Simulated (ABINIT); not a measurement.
# How the form of the self-energy moves the gap of TlBr (Pm-3m), part 3 of 3

Aim: compare treatments of exchange, screening and correlation for the gap of TlBr (Pm-3m).

ABINIT 10.8.3.22 (patched build); PBE and many-body steps on it, plane waves. Known limits of the many-body steps: not at the basis limit; exchange with frozen shells missing; no spin-orbit coupling; coarse k mesh.

So far. Step 10 (One-shot Hartree-Fock): Against G0W0 in ABINIT (2×2×2 mesh, 57 bands, screening to 122.5 eV, Godby-Needs plasmon pole), the gap moves by +5.325 eV. Step 12 (G0W0, contour deformation): Against G0W0 in ABINIT (2×2×2 mesh, 57 bands, screening to 122.5 eV, Godby-Needs plasmon pole), the gap moves by +0.021 eV.

## (13) Screening, 2×2×2 mesh, 57 bands, screening to 122.5 eV

This step: RPA screening on PBE, plane waves, norm-conserving pseudopotentials.

run.abi reads:

```
acell 3*1.0 Angstrom
rprim 
  3.980000000000 0.000000000000 0.000000000000
  0.000000000000 3.980000000000 0.000000000000
  0.000000000000 0.000000000000 3.980000000000
ntypat 2
znucl 81 35
natom 2
typat 1 2
xred 
  0.000000000000 0.000000000000 0.000000000000
  0.500000000000 0.500000000000 0.500000000000
pp_dirpath "pseudos"
pseudos "Tl.upf, Br.upf"
ecut 27
ngkpt 2 2 2
nshiftk 1
shiftk 0 0 0
kptopt 1
chksymbreak 0
istwfk *1
occopt 1
irdwfk 1
optdriver 3
nband 57
ecuteps 4.5
inclvkb 2
awtr 1
symchi 1
gwcalctyp 1
nfreqre 0
nfreqim 16
indata_prefix "in"
outdata_prefix "out"
tmpdata_prefix "tmp"
```

Launch:

```bash
$ abinit run.abi > log
```

Numbers of over 12 decimals in the logs are rounded to 6 here.

Log:

```text
.Version 10.8.3.22 of ABINIT. v10.8.2 released Aug 2026.

 Symmetries : space group Pm -3 m (#221); Bravais cP (primitive cubic)
[... echo of the input left out ...]
== DATASET  1 ==================================================================
-   mpi_nproc: 1, omp_nthreads: -1 (-1 if OMP is not activated)

--- !DatasetInfo
iteration_state: {dtset: 1, }
dimensions: {natom: 2, nkpt: 4, mband: 57, nsppol: 1, nspinor: 1, nspden: 1, mpw: 2897, }
cutoff_energies: {ecut:  27.0, pawecutdg:  -1.0, }
[...]
No. of calculated frequencies >  15, stop printing
 For q-point:  0.000010 0.000020 0.000030
  dielectric constant =  15.9757
  dielectric constant without local fields =  18.1779

  Average fulfillment of the sum rule on Im[epsilon] for q-point    1 :     67.55  [%]
[... wings left out ...]
  q-point number  2        q = ( 0.500000, 0.000000, 0.000000) [r.l.u.]
--------------------------------------------------------------------------------
[... chi0 elements left out ...]
  [... further frequencies ...]

 No. of calculated frequencies >  15, stop printing
  Average fulfillment of the sum rule on Im[epsilon] for q-point    2 :     86.43  [%]

 [... 2 further q-points ...]
```

The job ended after 7.8 s (1 MPI rank of Arm Neoverse V2, shared host; peak memory 0.14 GiB).

This step gave:

```
ε∞ with local fields, on this mesh, along the program's q direction : 15.98
the same without local fields                                       : 18.18
plasma frequency                                                    : 20.91 eV
plane waves in the screening matrix                                 : 179
```

## (14) G0W0, analytic continuation

This step: G0W0 on PBE, plane waves, norm-conserving pseudopotentials.

run.abi, as its differences from that of step 13:

```diff
@@ -23,11 +23,18 @@
 irdwfk 1
-optdriver 3
+optdriver 4
 nband 57
+gwcalctyp 1
+ecutsigx 27
+symsigma 1
+nkptgw 2
+kptgw 
+  0.5000000000 0.0000000000 0.0000000000
+  0.0000000000 0.0000000000 0.0000000000
+bdgw 
+  8 13
+  8 12
 ecuteps 4.5
-inclvkb 2
-awtr 1
-symchi 1
-gwcalctyp 1
-nfreqre 0
-nfreqim 16
+irdscr 1
+nomegasi 12
+omegasimax 25 eV
 indata_prefix "in"
```

Launch:

```bash
$ abinit run.abi > log
```

Log:

```text
.Version 10.8.3.22 of ABINIT. v10.8.2 released Aug 2026.

 Symmetries : space group Pm -3 m (#221); Bravais cP (primitive cubic)
[... echo of the input left out ...]
== DATASET  1 ==================================================================
-   mpi_nproc: 1, omp_nthreads: -1 (-1 if OMP is not activated)

--- !DatasetInfo
iteration_state: {dtset: 1, }
dimensions: {natom: 2, nkpt: 4, mband: 57, nsppol: 1, nspinor: 1, nspden: 1, mpw: 2897, }
cutoff_energies: {ecut:  27.0, pawecutdg:  -1.0, }
[...]
Band     E0 <VxcDFT>   SigX SigC(E0)      Z dSigC/dE  Sig(E)    E-E0       E
[...]
12   6.089  -7.982  -3.334  -4.078   0.783  -0.276  -7.541   0.441   6.530
       12   0.000   0.000   0.000  -0.074  -0.027  -0.043  -0.073  -0.073  -0.073

== END DATASET(S) ==============================================================
================================================================================

 -outvars: echo values of variables after computation  --------
           etotal      0.0000000000E+00
            nband          57
             nkpt           4
          spgroup         221
 [... the other variables as echoed above ...]

 Calculation completed.
```

Run time: 5.9 s. Hardware: 1 MPI rank; peak memory 0.18 GiB.

This step gave:

| Property | Result |
| --- | --- |
| G0W0 gap on the points computed | 2.313 eV |
| starting gap on the mesh | 1.863 eV |
| k of the valence top | 0.5, 0, 0 |
| k of the conduction bottom | 0.5, 0, 0 |
| least direct G0W0 gap on the computed points | 2.313 eV |

Against G0W0 in ABINIT (2×2×2 mesh, 57 bands, screening to 122.5 eV, Godby-Needs plasmon pole), the gap moves by −0.049 eV.

## (15) The runs together

Times are wall times on 1 MPI rank of Arm Neoverse V2, shared host, good to a factor of about two. A run's time includes the screening step that it read.

| run | mesh | bands | screening cutoff (eV) | DFT gap (eV) | gap on the mesh (eV) | direct (eV) | ε∞ used | time |
| --- | --- | --- | --- | --- | --- | --- | --- | --- |
| G0W0, Godby-Needs plasmon pole | 2×2×2 | 57 | 122.5 | 1.863 | 2.362 | 2.362 | 15.98 | 11 s |
| G0W0, Hybertsen-Louie plasmon pole | 2×2×2 | 57 | 122.5 | 1.863 | 2.361 | 2.361 | 15.98 | 11 s |
| G0W0, von der Linden-Horsch plasmon pole | 2×2×2 | 57 | 122.5 | 1.863 | 2.363 | 2.363 | 15.98 | 8.2 s |
| G0W0, Engel-Farid plasmon pole | 2×2×2 | 57 | 122.5 | 1.863 | 2.389 | 2.389 | 15.98 | 8.1 s |
| one-shot SEX | 2×2×2 | 57 | 122.5 | 1.863 | 1.327 | 1.327 | 15.98 | 6.9 s |
| one-shot COHSEX | 2×2×2 | 57 | 122.5 | 1.863 | 3.408 | 3.408 | 15.98 | 6.9 s |
| one-shot Hartree-Fock | 2×2×2 | - | - | 1.863 | 7.687 | 7.687 | - | 1.9 s |
| G0W0, contour deformation | 2×2×2 | 57 | 122.5 | 1.863 | 2.383 | 2.383 | 16.12 | 10 s |
| G0W0, analytic continuation | 2×2×2 | 57 | 122.5 | 1.863 | 2.313 | 2.313 | 15.98 | 14 s |

## (16) What came out

```
G0W0, Godby-Needs plasmon pole           : 2.362 eV
G0W0, Hybertsen-Louie plasmon pole       : 2.361 eV
G0W0, von der Linden-Horsch plasmon pole : 2.363 eV
G0W0, Engel-Farid plasmon pole           : 2.389 eV
one-shot SEX                             : 1.327 eV
one-shot COHSEX                          : 3.408 eV
one-shot Hartree-Fock                    : 7.687 eV
G0W0, contour deformation                : 2.383 eV
G0W0, analytic continuation              : 2.313 eV
known limits                             : not at the basis limit; exchange with frozen shells missing; no spin-orbit coupling; coarse k mesh
```

**Reading.** G0W0, Hybertsen-Louie plasmon pole: no change against G0W0, Godby-Needs plasmon pole. G0W0, von der Linden-Horsch plasmon pole: no change against G0W0, Godby-Needs plasmon pole. G0W0, Engel-Farid plasmon pole: +0.027 eV against G0W0, Godby-Needs plasmon pole. One-shot SEX: −1.035 eV against G0W0, Godby-Needs plasmon pole. One-shot COHSEX: +1.046 eV against G0W0, Godby-Needs plasmon pole. One-shot Hartree-Fock: +5.325 eV against G0W0, Godby-Needs plasmon pole. G0W0, contour deformation: +0.021 eV against G0W0, Godby-Needs plasmon pole. G0W0, analytic continuation: −0.049 eV against G0W0, Godby-Needs plasmon pole. Bare exchange alone opens the gap to 7.69 eV; against G0W0, correlation takes back 5.33 eV. Static COHSEX lies above G0W0: it lacks the factor Z and overstates the Coulomb hole of the filled states. Bands and cutoff are finite, so the gap is not at the basis limit. The miss can reach some tenths of an eV and take either sign; the mesh is an error of its own. In the G0W0 runs levels were corrected at 2 k points alone, so a gap called «on the mesh» is the least over those, and an edge elsewhere would be missed. The 2×2×2 mesh is coarse for this cell, which bears on the long-range parts of exchange and screening. Where an edge is built on 6p states of lead, bismuth or thallium, scalar-relativistic gaps usually stand too wide, by a few tenths to over one eV. The norm-conserving file of at least one element keeps a d shell over frozen s and p shells of the same row. Exchange with those shells is missing from the self-energy, an error of 0.3 to 0.9 eV in cases checked, whose sign depends on which edge lies on those atoms. The many-body steps are scalar-relativistic: spin-orbit coupling is not in them.

[Paths, hosts, dates, memory and timing lines, banners, echoed tables and standing remarks are left out of the program output.]

[Logs are printed without paths, hosts, clocks, repeated set-up lines and the standing remarks that a program may print on its own settings, such as how far it seeks lower states.]

[Runs of the session that timed out or met a known fault of the program may be left out.]

[Hosts, paths, dates, database ids (printed as entryN), source tags and the programs' standing remarks are cut or masked in the printed files.]

[G0W0 gaps are taken among the corrected bands and points alone; a level outside them can change the order at an edge.]

[Where the unnamed code stands beside ABINIT at settings called matched, ABINIT's density can come from a denser mesh and the files from another edition; pairs whose starting gaps differed by over 0.03 eV were left out, so agreement reads better than it is.]
